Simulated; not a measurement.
# GaN (F-43m): H_i (antibonding, by N), q = −1

Aim: the structure, spin and electronic states of H_i (antibonding, by N) in GaN (F-43m) with charge −1. The model is a cell of 128 host atoms with 1 H put in.

Calculated with an electronic-structure code; plane-wave PAW DFT, r2SCAN; relaxation and single points of a defect supercell at fixed charge in a uniform background.

## (1) The starting structure

The cell holds 129 atoms: 64 Ga, 64 N and 1 H. Its edges and angles: a = 12.723 Å, b = 12.723 Å, c = 12.723 Å, α = 60.0°, β = 60.0°, γ = 60.0°. It derives from GaN (space group F-43m). Nearest the centre at fractional (0.596, 0.596, 0.346): H129 at 0.00 Å, N84 at 1.03 Å, Ga115 at 1.88 Å, Ga91 at 1.88 Å, Ga85 at 1.88 Å, N92 at 2.41 Å, N116 at 2.41 Å, N86 at 2.41 Å. The cell carries charge −1.

Screening for the image-charge correction: ε∞ = 6.00, ε0 = 10.56, computed on the host (DFPT, PBEsol, on the r2SCAN cell), and a cell off the functional's own equilibrium shifts the ionic part.

The cell's shortest repeat is 12.7 Å.

## (2) Relaxation, r2SCAN

Each atom starts 0.05 Å or so off its site in a random direction: a symmetric start keeps its symmetry, and would miss off-centre moves and Jahn–Teller distortions. Forces are taken at the zone centre alone. The cell holds 1 electron more than the neutral one, with a uniform background that keeps it neutral on the whole.

Contents of qm1.relax/input.yaml:

```yaml
crystal:
  lattice:
    - [0.0, 2.24909695, 2.24909695]
    - [2.24909695, 0.0, 2.24909695]
    - [2.24909695, 2.24909695, 0.0]
  atoms:
    - { symbol: Ga, position: [0.0, 0.0, 0.0] }
    - { symbol: "N", position: [0.25, 0.25, 0.25] }
  supercell: [4, 4, 4]
  defects:
    - { interstitial: { symbol: H, position: [0.595551, 0.595551, 0.345551] } }
total_charge: -1
basis:
  ecutwfc: 500
  xc_grid: 2
hamiltonian:
  xc: r2scan
  pseudopotentials: { kind: paw, paw: { folder: soft_1 } }
kpoints:
  mp_grid: { grid: [1, 1, 1] }
scf:
  occupations: { method: fixed }
  max_iter: 60
output:
  forces: true
  charged_corrections: { epsilon: 6.0, static_epsilon: 10.56 }
relax:
  f_tol: 0.02
  max_steps: 80
  random_displacement: { amplitude: 0.05, seed: 4348 }
checkpoint:
  write: "../qm1.relax.run"
  compress: false
  write_wavefunctions: true
  write_every: 100000
```

Run with:

```
$ dft run input.yaml --threads 32 --pin off --max-ram 56524MiB --backend cuda --events-out ev --progress --plain --runs-dir out --max-vram 78GiB
```

Numbers of over 12 decimals in the logs are rounded to 6 here.

The log of the run:

```text
[... repeated set-up lines and file paths are left out, and long positions are rounded to six places ...]
Engine: dft, aarch64-unknown-linux-gnu
Pseudopotentials: kind: paw
Pseudopotential: Ga, paw, valence charge 13, recommended cutoff 500 eV (meta_gga), soft_1/Ga.paw
Pseudopotential: N, paw, valence charge 5, recommended cutoff 500 eV (meta_gga), soft_1/N.paw
Pseudopotential: H, paw, valence charge 1, recommended cutoff 500 eV (meta_gga), soft_1/H.paw
Functional definition: r2SCAN
  parameter k0 = 0.174
  parameter k1 = 0.065
  parameter a1 = 4.9479
  exchange = r2scan_x(k0 = k0, k1 = k1, a1 = a1)
  correlation = r2scan_c
[...]
Crystal: 129 atoms, lattice volume = 1456.245 Å³
Basis set: ecut = 500 eV, 37117 PW (Γ), exchange–correlation on 192×192×192 points (8 copies of the dense FFT grid, shifted against one another)
Bands: 706, of which v1, the nominal top of the filled ones, is band 577 counted from 1 (576 counted from 0)
Symmetry: 1 space group operations
k-points: 1
Non-local potential: Ga, projectors of the file, l = 0: 2, l = 1: 2, l = 2: 3, l = 3: 1
Non-local potential: N, projectors of the file, l = 0: 2, l = 1: 2, l = 2: 1
Non-local potential: H, projectors of the file, l = 0: 2, l = 1: 1
PAW form: soft (Blöchl's): semilocal exchange-correlation on the pseudo side does not see the compensation charge
PAW frozen core: Ga, regenerated for the run's functional (the file was generated under x = pbe(κ = 0.804, μ = 0.219515), c = pbe(β = 0.066725))
PAW frozen core: N, regenerated for the run's functional (the file was generated under x = pbe(κ = 0.804, μ = 0.219515), c = pbe(β = 0.066725))
PAW one-centre angular grid: Ga, 590 points (default); XC on 160 Gauss nodes
PAW one-centre angular grid: N, 302 points (default); XC on 160 Gauss nodes
PAW one-centre angular grid: H, 302 points (default); XC on 160 Gauss nodes
Initial density: superposition of atomic densities (chi_scale 0.1, normalization cell, long waves kept (reshape's long-wave potential 0.06 eV rms))
Initial wavefunctions: pseudopotential atomic-orbital guess
[...]
Functional: x = r2scan, c = r2scan; τ floored in thin density (d = 2e-4 eV/Å³)
SCF iter   1: F=—  HF=-267313.090188 eV  |F-HF|=—  |Δ(HF+E_count)|=         —  Δρ=1.14e-1  dr2=1.61e2  dr2_τ=1.90e1  ethr=3.10e-3  ⟨swp⟩=4.0  Hψ=1872  notcnv=0  defer=118
preconditioner: auto → Resta (q_TF=auto, 2.625 Å⁻¹)  ε∞=4.5  [insulator: Δε(μ)=1.942 eV  Ē_g=17.780 eV  n_scr=458 (ndim 8)  ℏωp=33.1 eV  f_vac=0.000  ε∞_Penn≈4.5]
SCF iter   2: F=—  HF=-267279.757877 eV  |F-HF|=—  |Δ(HF+E_count)|=    3.33e1  Δρ=5.11e-2  dr2=2.19e1  dr2_τ=2.37e0  ethr=3.10e-3  ⟨swp⟩=2.0  Hψ=1351  notcnv=0  defer=125
[...]
SCF iter   9: F=-267282.384714 eV  HF=-267282.384716 eV  |F-HF|=1.69e-6  |Δ(HF+E_count)|=   1.96e-5  Δρ=1.74e-5  dr2=4.28e-6  dr2_τ=3.26e-7  ethr=8.67e-10  ⟨swp⟩=4.0  Hψ=2255  notcnv=0
SCF 1 converged in 9 iterations: F = -267282.384714 eV  dr2 = 4.28e-6
  greatest PAW one-centre occupation: 0.995 electrons in one spin orbital (limit 2), on the Ga atom at site 114 (counted from 0), in its partial waves of l = 2
relax step   1: F+E_penalty+E_count = -267282.38471417 eV  Δ(F+E_penalty+E_count) = +0.000e0 eV  max|allowed force component| = 3.944e0 eV/Å  Δτ_max = 0.0000 Å  (9 SCF iters, dr2 threshold 1.00e-5 eV, accepted)
[... the SCF cycles and remarks between the steps are left out from here to the last step ...]
relax step   2: F+E_penalty+E_count = -267285.52759796 eV  Δ(F+E_penalty+E_count) = -3.143e0 eV  max|allowed force component| = 1.595e0 eV/Å  Δτ_max = 0.1207 Å  (6 SCF iters, dr2 threshold 1.00e-4 eV, accepted)
relax step   3: F+E_penalty+E_count = -267285.98562423 eV  Δ(F+E_penalty+E_count) = -4.580e-1 eV  max|allowed force component| = 5.347e0 eV/Å  Δτ_max = 0.1324 Å  (6 SCF iters, dr2 threshold 1.00e-4 eV, accepted)
relax step   4: F+E_penalty+E_count = -267286.55652282 eV  Δ(F+E_penalty+E_count) = -5.709e-1 eV  max|allowed force component| = 4.337e-1 eV/Å  Δτ_max = 0.1114 Å  (5 SCF iters, dr2 threshold 1.00e-4 eV, accepted)
relax step   5: F+E_penalty+E_count = -267286.56931075 eV  Δ(F+E_penalty+E_count) = -1.279e-2 eV  max|allowed force component| = 4.669e-2 eV/Å  Δτ_max = 0.0197 Å  (5 SCF iters, dr2 threshold 1.18e-5 eV, accepted)
relax step   6: F+E_penalty+E_count = -267286.57140796 eV  Δ(F+E_penalty+E_count) = -2.097e-3 eV  max|allowed force component| = 2.341e-2 eV/Å  Δτ_max = 0.0140 Å  (7 SCF iters, accepted)
[...]
SCF 7 converged in 5 iterations: F = -267286.571482 eV  dr2 = 1.90e-8
relax step   7: F+E_penalty+E_count = -267286.57148196 eV  Δ(F+E_penalty+E_count) = -7.400e-5 eV  max|allowed force component| = 2.449e-3 eV/Å  Δτ_max = 0.0032 Å  (5 SCF iters, accepted)
[...]
SCF 8 converged in 2 iterations: F = -267286.571482 eV  dr2 = 7.08e-9
[...]
SCF converged after 2 iterations
[...]
- { symbol: Ga, position: [0.499662, 0.251015, 0.000430] }
    - { symbol: N, position: [0.562321, 0.313601, 0.063017] }
    - { symbol: Ga, position: [0.499670, 0.250721, 0.250212] }
    - { symbol: N, position: [0.562829, 0.314493, 0.313374] }
    - { symbol: Ga, position: [0.498806, 0.249167, 0.501410] }
    - { symbol: N, position: [0.562153, 0.310284, 0.564284] }
    - { symbol: Ga, position: [0.499277, 0.249101, 0.752354] }
    - { symbol: N, position: [0.562073, 0.313105, 0.812877] }
    - { symbol: Ga, position: [0.499671, 0.500798, 0.000131] }
    - { symbol: N, position: [0.562831, 0.563960, 0.063901] }
    - { symbol: Ga, position: [0.497420, 0.498553, 0.247960] }
    - { symbol: N, position: [0.567395, 0.568537, 0.317953] }
    - { symbol: Ga, position: [0.492391, 0.493531, 0.514042] }
    - { symbol: N, position: [0.561284, 0.562414, 0.562807] }
    - { symbol: Ga, position: [0.499363, 0.500489, 0.751511] }
    - { symbol: N, position: [0.562153, 0.563277, 0.813136] }
    - { symbol: Ga, position: [0.498810, 0.751996, -0.001424] }
    - { symbol: N, position: [0.562155, 0.814873, 0.059691] }
    - { symbol: Ga, position: [0.492388, 0.764638, 0.242936] }
    - { symbol: N, position: [0.561285, 0.813394, 0.311825] }
    - { symbol: Ga, position: [0.498175, 0.751157, 0.500570] }
    - { symbol: N, position: [0.561769, 0.812755, 0.562169] }
    - { symbol: Ga, position: [0.499176, 0.750812, 0.749731] }
    - { symbol: N, position: [0.562023, 0.813018, 0.811994] }
    - { symbol: Ga, position: [0.749653, 0.000867, -0.000367] }
    - { symbol: N, position: [0.812045, 0.063008, 0.062434] }
    - { symbol: Ga, position: [0.749686, 0.000319, 0.249716] }
    - { symbol: N, position: [0.811891, 0.062584, 0.312563] }
    - { symbol: Ga, position: [0.749470, 0.000100, 0.500012] }
    - { symbol: N, position: [0.811878, 0.062713, 0.562420] }
    - { symbol: Ga, position: [0.749801, 0.000376, 0.749788] }
    - { symbol: N, position: [0.811980, 0.062952, 0.812369] }
    - { symbol: Ga, position: [0.749942, 0.250315, -0.000271] }
    - { symbol: N, position: [0.812279, 0.312971, 0.062386] }
    - { symbol: Ga, position: [0.750865, 0.249168, 0.249350] }
    - { symbol: N, position: [0.813737, 0.310285, 0.312700] }
    - { symbol: Ga, position: [0.750073, 0.249511, 0.500621] }
    - { symbol: N, position: [0.812016, 0.312563, 0.562558] }
    - { symbol: Ga, position: [0.749653, 0.250218, 0.750281] }
    - { symbol: N, position: [0.812044, 0.313017, 0.812424] }
    - { symbol: Ga, position: [0.750866, 0.499939, -0.001423] }
    - { symbol: N, position: [0.813739, 0.563287, 0.059693] }
    - { symbol: Ga, position: [0.763499, 0.493528, 0.242936] }
    - { symbol: N, position: [0.812265, 0.562414, 0.311824] }
    - { symbol: Ga, position: [0.750027, 0.499304, 0.500570] }
    - { symbol: N, position: [0.811628, 0.562896, 0.562169] }
    - { symbol: Ga, position: [0.749687, 0.500302, 0.749730] }
    - { symbol: N, position: [0.811892, 0.563147, 0.811995] }
    - { symbol: Ga, position: [0.750077, 0.751209, -0.001081] }
    - { symbol: N, position: [0.812019, 0.813144, 0.061975] }
    - { symbol: Ga, position: [0.750029, 0.751159, 0.248715] }
    - { symbol: N, position: [0.811629, 0.812757, 0.312309] }
    - { symbol: Ga, position: [0.749238, 0.750366, 0.499779] }
    - { symbol: N, position: [0.811698, 0.812826, 0.562239] }
    - { symbol: Ga, position: [0.749471, 0.750597, 0.749513] }
    - { symbol: N, position: [0.811880, 0.813008, 0.812121] }
    - { symbol: H, position: [0.600461, 0.601592, 0.350981] }
```

Run time: 10 s. Hardware: 1 × NVIDIA GB200 with 32 threads of Arm Neoverse V2, shared host; peak memory 2 GiB; 35 s of CPU time.

The steps of the relaxation:

| step | energy less that of the first step (eV) | largest force component (eV/Å) |
| --- | --- | --- |
| 1 | 0.0000 | 3.9440 |
| 2 | -3.1429 | 1.5947 |
| 3 | -3.6009 | 5.3475 |
| 4 | -4.1718 | 0.4337 |
| 5 | -4.1846 | 0.0467 |
| 6 | -4.1867 | 0.0234 |
| 7 | -4.1868 | 0.0024 |

The atoms that moved most (Å, from the sites as typed, ahead of the random displacement, the mean shift of all atoms taken out):

| atom | dx | dy | dz | length |
| --- | --- | --- | --- | --- |
| N84 | 0.096 | 0.096 | 0.096 | 0.167 |
| H129 | 0.096 | 0.096 | 0.096 | 0.167 |
| Ga91 | 0.061 | -0.129 | 0.061 | 0.155 |
| Ga85 | 0.061 | 0.061 | -0.129 | 0.155 |
| Ga115 | -0.129 | 0.061 | 0.061 | 0.155 |
| Ga83 | -0.038 | -0.038 | -0.038 | 0.066 |
| N60 | 0.016 | -0.025 | -0.011 | 0.032 |
| N54 | 0.016 | -0.011 | -0.025 | 0.032 |

The largest force component ends at 0.0024 eV/Å, within the tolerance of 0.02 eV/Å. The energy fell by 4.19 eV, counted from the randomly displaced start.

Neighbours of H129 at the end:

| atom | distance (Å) |
| --- | --- |
| N84 | 1.030 |
| Ga115 | 2.066 |
| Ga91 | 2.066 |
| Ga85 | 2.066 |
| N92 | 2.307 |
| N116 | 2.307 |
| N86 | 2.307 |
| Ga123 | 2.758 |
| Ga117 | 2.758 |
| Ga93 | 2.758 |

## (3) Levels and charges at this geometry

The relaxed structure is kept and the sampling changed to a 2×2×2 shifted mesh. This run also reports how far each state near the gap is spread.

The sampling is now a 2×2×2 shifted mesh.

Contents of qm1.point/input.yaml:

```yaml
crystal:
  checkpoint: "../qm1.relax.run"
  host: checkpoint
total_charge: -1
basis:
  ecutwfc: 500
  xc_grid: 2
hamiltonian:
  xc: r2scan
  pseudopotentials: { kind: paw, paw: { folder: soft_1 } }
kpoints:
  mp_grid: { grid: [2, 2, 2], shift: [0.5, 0.5, 0.5] }
scf:
  occupations: { method: fermi_dirac, width: 0.01 }
  max_iter: 60
output:
  forces: true
  eigenvalues: true
  charged_corrections:
    epsilon: 6.0
    static_epsilon: 10.56
    defect_position: [0.595551, 0.595551, 0.345551]
  eigenstates: { localisation: true }
  populations: true
  band_densities: [{ bands: [v1, v1] }, { bands: [c1, c1] }]
  write_density: true
  write_potential: true
  volumetric_format: npy
checkpoint:
  read: "../qm1.relax.run"
  write: "../qm1.point.run"
  compress: false
  write_wavefunctions: false
  write_every: 100000
```

The log of the run:

```text
Warning: the atoms were moved onto the symmetric positions of the space group found under crystal.symmetry.tolerance 1.0e-5 (fractional; no operation is sought that the atoms, as they stand in a round [...]
Warning: checkpoint.read: the run can stay near the saved state's solution: 86 site(s) moved relative to the saved geometry (max |Δs| = 6.992e-6 fractional); the SCF starts from the saved state under  [...]
[...]
SCF 1 converged in 8 iterations: F = -267288.443377 eV  dr2 = 5.42e-9
[...]
SCF converged after 8 iterations
[...]
--- Löwdin populations: 129 sites ---
[...]
spilling = 0.001673 (of n_electrons = 1154.000000)
--- Band densities, each state counted as filled ---
[...]
```

The job ended after 8.5 s (1 × NVIDIA GB200 with 32 threads; peak memory 3.7 GiB).

Under r2SCAN at a 2×2×2 shifted mesh the largest force component on this structure is 0.10 eV/Å.

States next to the filling edge at the first k-point, on the run's own zero (eigenstates.tsv). The participation number counts the atoms that a state is spread over, of 129; bands count from 0.

| spin | band | energy (eV) | occupation | participation | largest share on | share |
| --- | --- | --- | --- | --- | --- | --- |
| both | 571 | 8.980 | 2.00 | 63.7 | N8 | 0.04 |
| both | 572 | 9.122 | 2.00 | 84.3 | N4 | 0.02 |
| both | 573 | 9.122 | 2.00 | 84.3 | N16 | 0.02 |
| both | 574 | 9.424 | 2.00 | 81.1 | N8 | 0.02 |
| both | 575 | 9.424 | 2.00 | 81.1 | N8 | 0.02 |
| both | 576 | 12.010 | 2.00 | 127.5 | Ga83 | 0.01 |
| both | 577 | 13.340 | 0.00 | 111.6 | Ga83 | 0.02 |
| both | 578 | 13.441 | 0.00 | 118.4 | Ga83 | 0.01 |
| both | 579 | 13.441 | 0.00 | 118.4 | Ga83 | 0.01 |
| both | 580 | 13.456 | 0.00 | 121.2 | Ga83 | 0.02 |
| both | 581 | 13.885 | 0.00 | 30.6 | Ga83 | 0.14 |

Under r2SCAN at the first k-point of a 2×2×2 shifted mesh, the highest filled state is spread over 127 of 129 atoms, and the lowest empty one, 1.33 eV above it, is spread over 112 of 129 atoms.

From the caveats of place-levels on the r2SCAN run of this state at a 2×2×2 shifted mesh, each cut to its opening words:

- charge −1: it parts from the run at its places by a charge that spreads by about 4 Å along one vector (1.8 Å or more is wide), by its potential at epsilon 6, taken for [...]
- charge −1: a band-filling correction moves a carrier to the host's band edge, which changes its energy by -1.739 eV

## (4) What came out

| Item | Value |
| --- | --- |
| charge | −1 |
| total moment | none, the run has no spin polarisation |
| energy gained in the first finished relaxation of this state as set up | 4.19 eV, from the start as set up |
| largest displacement from the places given at the start | 0.17 Å |
| neighbours of H129 | N 1.03, Ga 2.07, Ga 2.07, Ga 2.07, N 2.31, N 2.31, N 2.31 Å |
| highest filled state at the first k-point | spread over 127 of 129 atoms |
| lowest empty state at the first k-point | 1.33 eV above it, spread over 112 of 129 atoms |

**Reading.** At charge −1 the cell relaxes by 4.19 eV from its start (a figure that depends in part on that start) in its first finished relaxation; after the last one (r2SCAN) atoms stand up to 0.17 Å from the places given at the start; at the first k-point the highest filled state is spread over 127 of 129 atoms and the lowest empty one lies 1.33 eV above it. place-levels (r2SCAN) holds charge −1 at 0 μB, and puts (0/−1) at 2.17 eV (with band filling) (no change of the lowest state) above the valence top, with a gap of 2.17 eV. The energy fell by 4.187 eV from the randomly displaced start; against the sites as typed, N84 ends farthest off, by 0.17 Å, once the mean shift is taken out. Against a neutral run at the same places, place-levels reads the difference in charge as wide (4.01 Å where it is widest against the cell, wide from 1.80 Å); the carrier so read can be that of either run. Under r2SCAN at a 2×2×2 shifted mesh, the place-levels run that reads this state adds a band-filling term of -1.74 eV, which it does where it finds carriers beyond a band edge of the host. Limits: r2SCAN makes the gap too small and tends to spread out bound carriers.

[Logs are printed without paths, hosts, clocks, repeated set-up lines and the standing remarks that a program may print on its own settings, such as how far it seeks lower states.]

[Hosts, paths, dates, database ids (printed as entryN), source tags and the programs' standing remarks are cut or masked in the printed files.]

[A defect's name tells the site on which it was built; relaxed atoms can leave that site.]

[For some hosts the program warned that the k-mesh of the response run may be too coarse for force constants and the static dielectric constant; such warnings are not shown here.]
